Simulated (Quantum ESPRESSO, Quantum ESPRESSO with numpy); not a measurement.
## MgS: polar coupling, polarons and model mobilities

Aim: how strongly do carriers in MgS couple to the lattice, and what mobility can be expected? The cell was relaxed beforehand at this level; its volume lies 0.9 % under that of the starting entry.

Method: DFT PBEsol, scalar-relativistic, plane waves, GBRV ultrasoft pseudopotentials, in Quantum ESPRESSO 7.5.

## (1) The structure

Symmetry: F-43m, No. 216, cubic system. The conventional cell has a = 5.648 Å, b = 5.648 Å, c = 5.648 Å, α = 90.00°, β = 90.00°, γ = 90.00°. Nearest to Mg lie 4 S at 2.45 Å. S has 4 Mg at 2.45 Å nearest. Farther neighbours and most contacts between anions are not listed.

Coordinates:

```cif
data_structure
_symmetry_space_group_name_H-M 'F-43m'
_symmetry_Int_Tables_number 216
_cell_length_a 5.6484
_cell_length_b 5.6484
_cell_length_c 5.6484
_cell_angle_alpha 90.000
_cell_angle_beta 90.000
_cell_angle_gamma 90.000
_cell_volume 180.21
loop_
_atom_site_label
_atom_site_type_symbol
_atom_site_symmetry_multiplicity
_atom_site_Wyckoff_symbol
_atom_site_fract_x
_atom_site_fract_y
_atom_site_fract_z
_atom_site_occupancy
Mg1 Mg 4 a 0.00000 0.00000 0.00000 1
S1 S 4 c 0.25000 0.25000 0.25000 1
```

## (2) Ground state

The self-consistent density of the unstrained cell, on which its band runs build.

scf.in reads:

```
&control
   calculation = 'scf'
   prefix = 'x'
   outdir = './tmp'
   pseudo_dir = './pseudo'
   tprnfor = .true.
   tstress = .true.
/
&system
   ibrav = 0
   nat = 2
   ntyp = 2
   ecutwfc = 45.0
   ecutrho = 270.0
   occupations = 'fixed'
   nbnd = 10
/
&electrons
   conv_thr = 1.0d-12
   mixing_beta = 0.7
   electron_maxstep = 100
/
ATOMIC_SPECIES
 Mg     24.3050  Mg.upf
 S      32.0600  S.upf
CELL_PARAMETERS angstrom
     0.000000000    2.824188178    2.824188178
     2.824188178    0.000000000    2.824188178
     2.824188178    2.824188178    0.000000000
ATOMIC_POSITIONS crystal
 Mg     0.000000000   0.000000000   0.000000000
 S      0.750000000   0.750000000   0.750000000
K_POINTS automatic
 6 6 6 0 0 0
```

Started as:

```
$ OMP_NUM_THREADS=1 mpirun -n 4 pw.x -nk 4 -in scf.in > scf.out
```

The log of the run:

```text
Program PWSCF v.7.5

     This program is part of the open-source Quantum ESPRESSO suite
     for quantum simulation of materials; please cite
         "P. Giannozzi et al., J. Phys.:Condens. Matter 21 395502 (2009);
         "P. Giannozzi et al., J. Phys.:Condens. Matter 29 465901 (2017);
         "P. Giannozzi et al., J. Chem. Phys. 152 154105 (2020);
     in publications or presentations arising from this work. More details at

     Message from routine setup:
[...]
Total force =     0.000000     Total SCF correction =     0.000000

     Computing stress (Cartesian axis) and pressure

          total   stress  (Ry/bohr**3)                   (kbar)     P=        0.02
   0.00000017   0.00000000  -0.00000000            0.02        0.00       -0.00
  -0.00000000   0.00000017   0.00000000           -0.00        0.02        0.00
   0.00000000   0.00000000   0.00000017            0.00        0.00        0.02

     Writing all to output data dir ./tmp/x.save/ :
     XML data file, charge density, pseudopotentials, collected wavefunctions

   JOB DONE.
[key lines of the parts left out:]
!    total energy              =    -149.33469883 Ry
convergence has been achieved in  11 iterations
```

It took 3.2 s on 4 MPI ranks of Arm Neoverse V2, shared host; peak memory 0.08 GiB.

Numbers from this step:

```
free energy                  : -2031.8021 eV
energy per atom              : -1015.9010 eV
volume per atom              : 22.53 Å³
pressure                     : 0.002 GPa
gap on the ground-state mesh : 3.329 eV
```

At this level the gap is 3.33 eV on the k-mesh of the self-consistent run, which can miss the band edges.

## (3) Effective masses

Central differences along 13 directions give the curvature at each extremum. Two step lengths are used, which the caption names.

bands.in reads:

```
&control
  verbosity = 'high'
   calculation = 'bands'
   prefix = 'x'
   outdir = './tmp'
   pseudo_dir = './pseudo'
/
&system
  nbnd = 16
   ibrav = 0
   nat = 2
   ntyp = 2
   ecutwfc = 45.0
   ecutrho = 270.0
   occupations = 'fixed'
/
&electrons
  diago_full_acc = .true.
  diago_thr_init = 1.0d-9
   conv_thr = 1.0d-12
   mixing_beta = 0.7
   electron_maxstep = 100
/
ATOMIC_SPECIES
 Mg     24.3050  Mg.upf
 S      32.0600  S.upf
CELL_PARAMETERS angstrom
     0.000000000    2.824188178    2.824188178
     2.824188178    0.000000000    2.824188178
     2.824188178    2.824188178    0.000000000
ATOMIC_POSITIONS crystal
 Mg     0.000000000   0.000000000   0.000000000
 S      0.750000000   0.750000000   0.750000000
K_POINTS crystal
 159
   0.000000000  0.000000000  0.000000000 1
   0.000000000  0.003595868  0.003595868 1
   0.003595868  0.000000000  0.003595868 1
   0.003595868  0.003595868  0.000000000 1
   0.002542663  0.002542663  0.005085325 1
  -0.002542663  0.002542663  0.000000000 1
   0.002542663  0.005085325  0.002542663 1
  -0.002542663  0.000000000  0.002542663 1
      [... 151 more points cut here ...]
```

Started as:

```
$ OMP_NUM_THREADS=1 mpirun -n 4 pw.x -nk 4 -in bands.in > bands.out
```

The log of the run:

```text
[banner, memory and clock lines left out]
Program PWSCF v.7.5

     Atomic positions and unit cell read from directory:
     ./tmp/x.save/

     Message from routine setup:
     using ibrav=0 with symmetry is DISCOURAGED, use correct ibrav instead

     G-vector sticks info

     bravais-lattice index     =            0
     lattice parameter (alat)  =       7.5476  a.u.
     unit-cell volume          =     304.0237 (a.u.)^3
     number of atoms/cell      =            2
     number of atomic types    =            2
     number of electrons       =        16.00
[...]
k = 0.0051-0.0000 0.0000 (  1471 PWs)   bands (ev):

   -70.4134 -37.3775 -37.3775 -37.3775  -8.2873   3.0034   3.0040   3.0040
[...]
k =-0.0000 0.0051 0.0000 (  1471 PWs)   bands (ev):

[...]
k = 0.0000-0.0000 0.0051 (  1471 PWs)   bands (ev):

[...]
[... levels at further points cut ...]
          k = 0.0110-0.0110-0.0110 (  1471 PWs)   bands (ev):

   -70.4134 -37.3775 -37.3775 -37.3775  -8.2859   2.9904   3.0033   3.0033
     6.3465  10.8618  10.8693  10.8693  13.7149  13.7149  16.6156  16.8074

     XML data file, pseudopotentials, collected wavefunctions
```

Wall time 15 s (4 MPI ranks); peak memory 0.08 GiB.

This step gave:

- gap: 3.329 eV
- least direct gap at the extrema: 3.329 eV

Principal masses from central differences at 0.008 and 0.03 1/Å; none where several bands meet, where no mass tensor could be fitted or where the gap at the point is too small for a parabola; 0.04 and 0.08 1/Å away from Γ, extrapolated to zero step, since the plane-wave count jumps with k. Band extrema:

| band | point | k1 | k2 | k3 | valleys in the zone | degeneracy | E - E_VBM (eV) | direct gap there (eV) | m1 (m_e) | m2 (m_e) | m3 (m_e) | DOS mass of one valley (m_e) | conductivity mass (m_e) | non-parabolicity (1/eV) |
| --- | --- | --- | --- | --- | --- | --- | --- | --- | --- | --- | --- | --- | --- | --- |
| conduction | Γ | 0 | 0 | 0 | 1 | 1 | 3.329 | 3.329 | 0.25 | 0.25 | 0.25 | 0.25 | 0.25 | - |
| conduction | X | 0 | 0.5 | 0.5 | 3 | 1 | 3.704 | 4.758 | 0.381 | 0.381 | 0.6 | 0.443 | 0.434 | - |
| valence | Γ | 0 | 0 | 0 | 1 | 3 | 0 | 3.329 | - | - | - | - | - | - |

The refined gap is 3.329 eV, within a few meV of the value on the ground-state mesh. The valence top is threefold here, which spin–orbit coupling would split.

## (4) Deformation potentials

Levels of different cells share no zero. Differences between bands need none; single edges are taken against the potential at the nuclei and a deep semicore band.

This step: DFT PBEsol, scalar-relativistic, plane waves, GBRV ultrasoft pseudopotentials (Quantum ESPRESSO with numpy post-processing).

This step gave:

```yaml
bulk_modulus: 58 GPa
conduction_volume_potential: -1.833 eV, from the deepest semicore band
valence_volume_potential: 3.029 eV, from the deepest semicore band
c11: 70.8 GPa
c12: 51.4 GPa
c44: 28 GPa
shear_deformation_potential_b: -0.873 eV (Bir-Pikus, valence band at Γ)
shear_deformation_potential_d: -3.444 eV (Bir-Pikus, valence band at Γ)
u_of_the_x_valleys: 2.265 eV, Herring-Vogt Xi_u of that conduction valley
effective_acoustic_potentials: 1.83, 6.07 eV, electrons and holes, as the scattering model takes them: the volume part, with a shear part where a uniaxial potential or b and d were obtained; below cubic symmetry the r.m.s. over the strain directions that were run, each counted once
volume_deformation_potential_of_the_gap: -4.862 eV, dE_gap/dlnV
pressure_coefficient_of_the_gap: 83.8 meV/GPa
```

Central differences at +-0.01; hydro per unit volume strain; trig: xy = yz = xz; mean over a degenerate set; potential at the nuclei: smooth potential under a Gaussian of 0.2 Å, mean over atoms; neither reference gives absolute potentials. Deformation, by row:

| strain | band | point | kx (Å⁻¹) | ky (Å⁻¹) | kz (Å⁻¹) | dE/d(strain), from the electrostatic potential at the nuclei (eV) | the same from the deepest semicore band (eV) | lowest branch less the mean (eV) | highest branch less the mean (eV) |
| --- | --- | --- | --- | --- | --- | --- | --- | --- | --- |
| hydro | conduction | Γ | 0 | 0 | 0 | -2.916 | -1.833 | - | - |
| hydro | conduction | X | -1.112 | 0 | 0 | 2.816 | 3.9 | - | - |
| hydro | valence | Γ | 0 | 0 | 0 | 1.945 | 3.029 | 0 | 0 |
| zz | conduction | Γ | 0 | 0 | 0 | -2.917 | -1.829 | - | - |
| zz | conduction | X | -1.112 | 0 | 0 | 2.058 | 3.146 | - | - |
| zz | conduction | X | 0 | 0 | -1.112 | 4.323 | 5.411 | - | - |
| zz | valence | Γ | 0 | 0 | 0 | 1.944 | 3.032 | -1.745 | 0.873 |
| trig | conduction | Γ | 0 | 0 | 0 | -0.07 | -0.074 | - | - |
| trig | conduction | X | -1.112 | 0 | 0 | 0.01 | 0.007 | - | - |
| trig | valence | Γ | 0 | 0 | 0 | -0.002 | -0.005 | -11.93 | 5.965 |

One per cent more volume, by uniform scaling, moves the gap of 3.33 eV by -49 meV.

## (5) Zone-centre phonons and dielectric response

The response to fields and displacements at Γ gives ε∞, the Born charges and the optical modes.

This step: DFT PBEsol, scalar-relativistic, plane waves, GBRV ultrasoft pseudopotentials (Quantum ESPRESSO 7.5).

ph.in reads:

```
phonons
&inputph
   prefix = 'x'
   outdir = './tmp'
   fildyn = 'g.dyn'
   tr2_ph = 1.0d-16
   epsil = .true.
/
0.000000000 0.000000000 0.000000000
```

scf.in is that of step 2.

Started as:

```
$ OMP_NUM_THREADS=1 mpirun -n 4 ph.x -nk 4 -in ph.in > ph.out
```

The log of the run:

```text
[banner, memory and clock lines left out]
Program PHONON v.7.5

     ./tmp/x.save/

     IMPORTANT: XC functional enforced from input :
     Exchange-correlation= PBESOL
                           (   1   4  10   8   0   0   0)
     Any further DFT definition will be discarded
     Please, verify this is what you really want

     G-vector sticks info

     Reading collected, re-writing distributed wavefunctions in ./tmp/

     Number and degeneracy of irreps per q-point
       N         xq(1)         xq(2)         xq(3)   N irreps
[...]
freq (    1) =      -0.724727 [THz] =     -24.174293 [cm-1]
     freq (    2) =      -0.724727 [THz] =     -24.174293 [cm-1]
     freq (    3) =      -0.724727 [THz] =     -24.174293 [cm-1]
     freq (    4) =       9.945150 [THz] =     331.734480 [cm-1]
     freq (    5) =       9.945150 [THz] =     331.734480 [cm-1]
     freq (    6) =       9.945150 [THz] =     331.734480 [cm-1]
 **************************************************************************

     Mode symmetry, T_d (-43m)  point group:

     freq (   1-   3) =        -24.2  [cm-1]   --> T_2  G_15 P_4   I+R
     freq (   4-   6) =        331.7  [cm-1]   --> T_2  G_15 P_4   I+R
```

Elapsed: 37 s, on 4 MPI ranks; peak memory 0.37 GiB.

This step gave:

| Property | Result |
| --- | --- |
| Γ frequencies | -24.17, -24.17, -24.17, 331.7, 331.7, 331.7 cm⁻¹ (negative: imaginary), no sum rule, no LO-TO term |
| Γ symmetry | T_2 G_15 P_4 I+R, T_2 G_15 P_4 I+R, T_2 G_15 P_4 I+R, T_2 G_15 P_4 I+R, T_2 G_15 P_4 I+R, T_2 G_15 P_4 I+R |

ε∞:

```
4.21 0.00 0.00
0.00 4.21 0.00
0.00 0.00 4.21
```

Born charge (rows field, columns displacement), before the sum rule (e), principal values of the symmetric part by kind of site:

| atom | atoms with these values | low | middle | high | mean |
| --- | --- | --- | --- | --- | --- |
| Mg1 | 1 | 1.89 | 1.89 | 1.89 | 1.89 |
| S2 | 1 | -1.91 | -1.91 | -1.91 | -1.91 |

In full for Mg1:

```
1.89 0.00 0.00
0.00 1.89 0.00
0.00 0.00 1.89
```

Normalised displacements of the dynamical-matrix file; no sum rule. The modes at Γ (shares of kinetic energy by element, %) (negative means imaginary):

| mode | frequency (cm⁻¹) | symmetry | Mg % | S % |
| --- | --- | --- | --- | --- |
| 1 | -24.2 | T_2 G_15 P_4 I+R | 43 | 57 |
| 2 | -24.2 | T_2 G_15 P_4 I+R | 43 | 57 |
| 3 | -24.2 | T_2 G_15 P_4 I+R | 43 | 57 |
| 4 | 331.7 | T_2 G_15 P_4 I+R | 57 | 43 |
| 5 | 331.7 | T_2 G_15 P_4 I+R | 57 | 43 |
| 6 | 331.7 | T_2 G_15 P_4 I+R | 57 | 43 |

Displacements in mode 2 (-24.2 cm⁻¹), the largest set to 1:
```
Mg1 0.25 1.00 0.44
S2  0.25 1.00 0.44
```

Displacements in mode 6 (331.7 cm⁻¹), the largest set to 1:
```
Mg1  0.02 -1.00 -0.61
S2  -0.02  0.76  0.47
```

The three lowest modes stand at up to 24 cm⁻¹ in size, where pure translations would give zero.

## (6) dynmat.x

The dynamical matrix is diagonalised with the sum rule, and the modes' dipoles give the ionic part of the static constant.

dynmat.in reads:

```
&input
   fildyn = 'g.dyn'
   asr = 'simple'
   fileig = 'dynmat.eig'
   lperm = .true.
/
```

Started as:

```
$ dynmat.x -in dynmat.in > dynmat.out
```

The log of the run:

```text
[banner, memory and clock lines left out]
Program DYNMAT v.7.5

     Reading Dynamical Matrix from file g.dyn
     ...Force constants read
     ...epsilon and Z* read
     A direction for q was not specified:TO-LO splitting will be absent

     Polarizability (A^3 units)
     multiply by 0.483094 for Clausius-Mossotti correction
        11.508057   -0.000000    0.000000
         0.000000   11.508057   -0.000000
         0.000000   -0.000000   11.508057

     IR activities are in (D/A)^2/amu units

# mode   [cm-1]    [THz]      IR
    1     -0.00   -0.0000    0.0000
    2     -0.00   -0.0000    0.0000
    3      0.00    0.0000    0.0000
    4    332.70    9.9740    6.0013
    5    332.70    9.9740    6.0013
    6    332.70    9.9740    6.0013

Electronic dielectric permittivity tensor (relative, adimensional)
[...]
... with zone-center polar mode contributions
[...]
-0.000000    6.776784    0.000000
        -0.000000    0.000000    6.776784
```

It took 0.46 s on 1 thread; peak memory 0.37 GiB.

Numbers from this step:

```
frequencies : 0, 0, 0, 332.7, 332.7, 332.7 cm⁻¹
```

Unit eigenvectors of the mass-weighted matrix after the sum rule; no LO-TO term. The modes at Γ (shares of kinetic energy by element, %):

| mode | frequency (cm⁻¹) | symmetry | Mg % | S % |
| --- | --- | --- | --- | --- |
| 1 | 0.0 | T_2 G_15 P_4 I+R | 43 | 57 |
| 2 | 0.0 | T_2 G_15 P_4 I+R | 43 | 57 |
| 3 | 0.0 | T_2 G_15 P_4 I+R | 43 | 57 |
| 4 | 332.7 | T_2 G_15 P_4 I+R | 57 | 43 |
| 5 | 332.7 | T_2 G_15 P_4 I+R | 57 | 43 |
| 6 | 332.7 | T_2 G_15 P_4 I+R | 57 | 43 |

Displacements in mode 5 (332.7 cm⁻¹), the largest set to 1:
```
Mg1  0.00  1.00  0.00
S2   0.00 -0.76  0.00
```

Each mode apart, no LO-TO term. Lines of the infrared spectrum (strongest = 100):

| position (cm⁻¹) | lines merged | label | IR intensity, relative |
| --- | --- | --- | --- |
| 333 | 3 | T_2 G_15 P_4 I+R | 100 |

ε₀ (ions relaxed, fixed cell):

```
6.78 0.00 0.00
0.00 6.78 0.00
0.00 0.00 6.78
```

The highest mode in this list at Γ, 332.7 cm⁻¹, has its largest share on Mg (57 % of the kinetic energy). The strongest infrared line lies at 333 cm⁻¹ (T_2 G_15 P_4 I+R).

## (7) Zone-centre modes with the field of longitudinal waves

dynmat.in reads:

```
&input
   fildyn = 'g.dyn'
   asr = 'simple'
   fileig = 'dynmat.eig'
   q(1) = 1.0
   q(2) = 0.0
   q(3) = 0.0
/
```

Started as:

```
$ dynmat.x -in dynmat.in > dynmat.out
```

The log of the run:

```text
[banner, memory and clock lines left out]
Program DYNMAT v.7.5

     Reading Dynamical Matrix from file g.dyn
     ...Force constants read
     ...epsilon and Z* read

     Polarizability (A^3 units)
     multiply by 0.483094 for Clausius-Mossotti correction
        11.508057   -0.000000    0.000000
         0.000000   11.508057   -0.000000
         0.000000   -0.000000   11.508057

     IR activities are in (D/A)^2/amu units

# mode   [cm-1]    [THz]      IR
    1     -0.00   -0.0000    0.0000
    2     -0.00   -0.0000    0.0000
    3      0.00    0.0000    0.0000
    4    332.70    9.9740    6.0013
    5    332.70    9.9740    6.0013
    6    422.10   12.6544    6.0013
```

It took 0.47 s on 1 thread; peak memory 0.37 GiB.

This step gave:

| Item | Value |
| --- | --- |
| frequencies | 0, 0, 0, 332.7, 332.7, 422.1 cm⁻¹ |

(Continued in part 2 of 2.)

[Launcher and loader lines and one remark on files are left out of these logs.]

[Logs are printed without paths, hosts, clocks, repeated set-up lines and the standing remarks that a program may print on its own settings, such as how far it seeks lower states.]

[Hosts, paths, dates, database ids (printed as entryN), source tags and the programs' standing remarks are cut or masked in the printed files.]
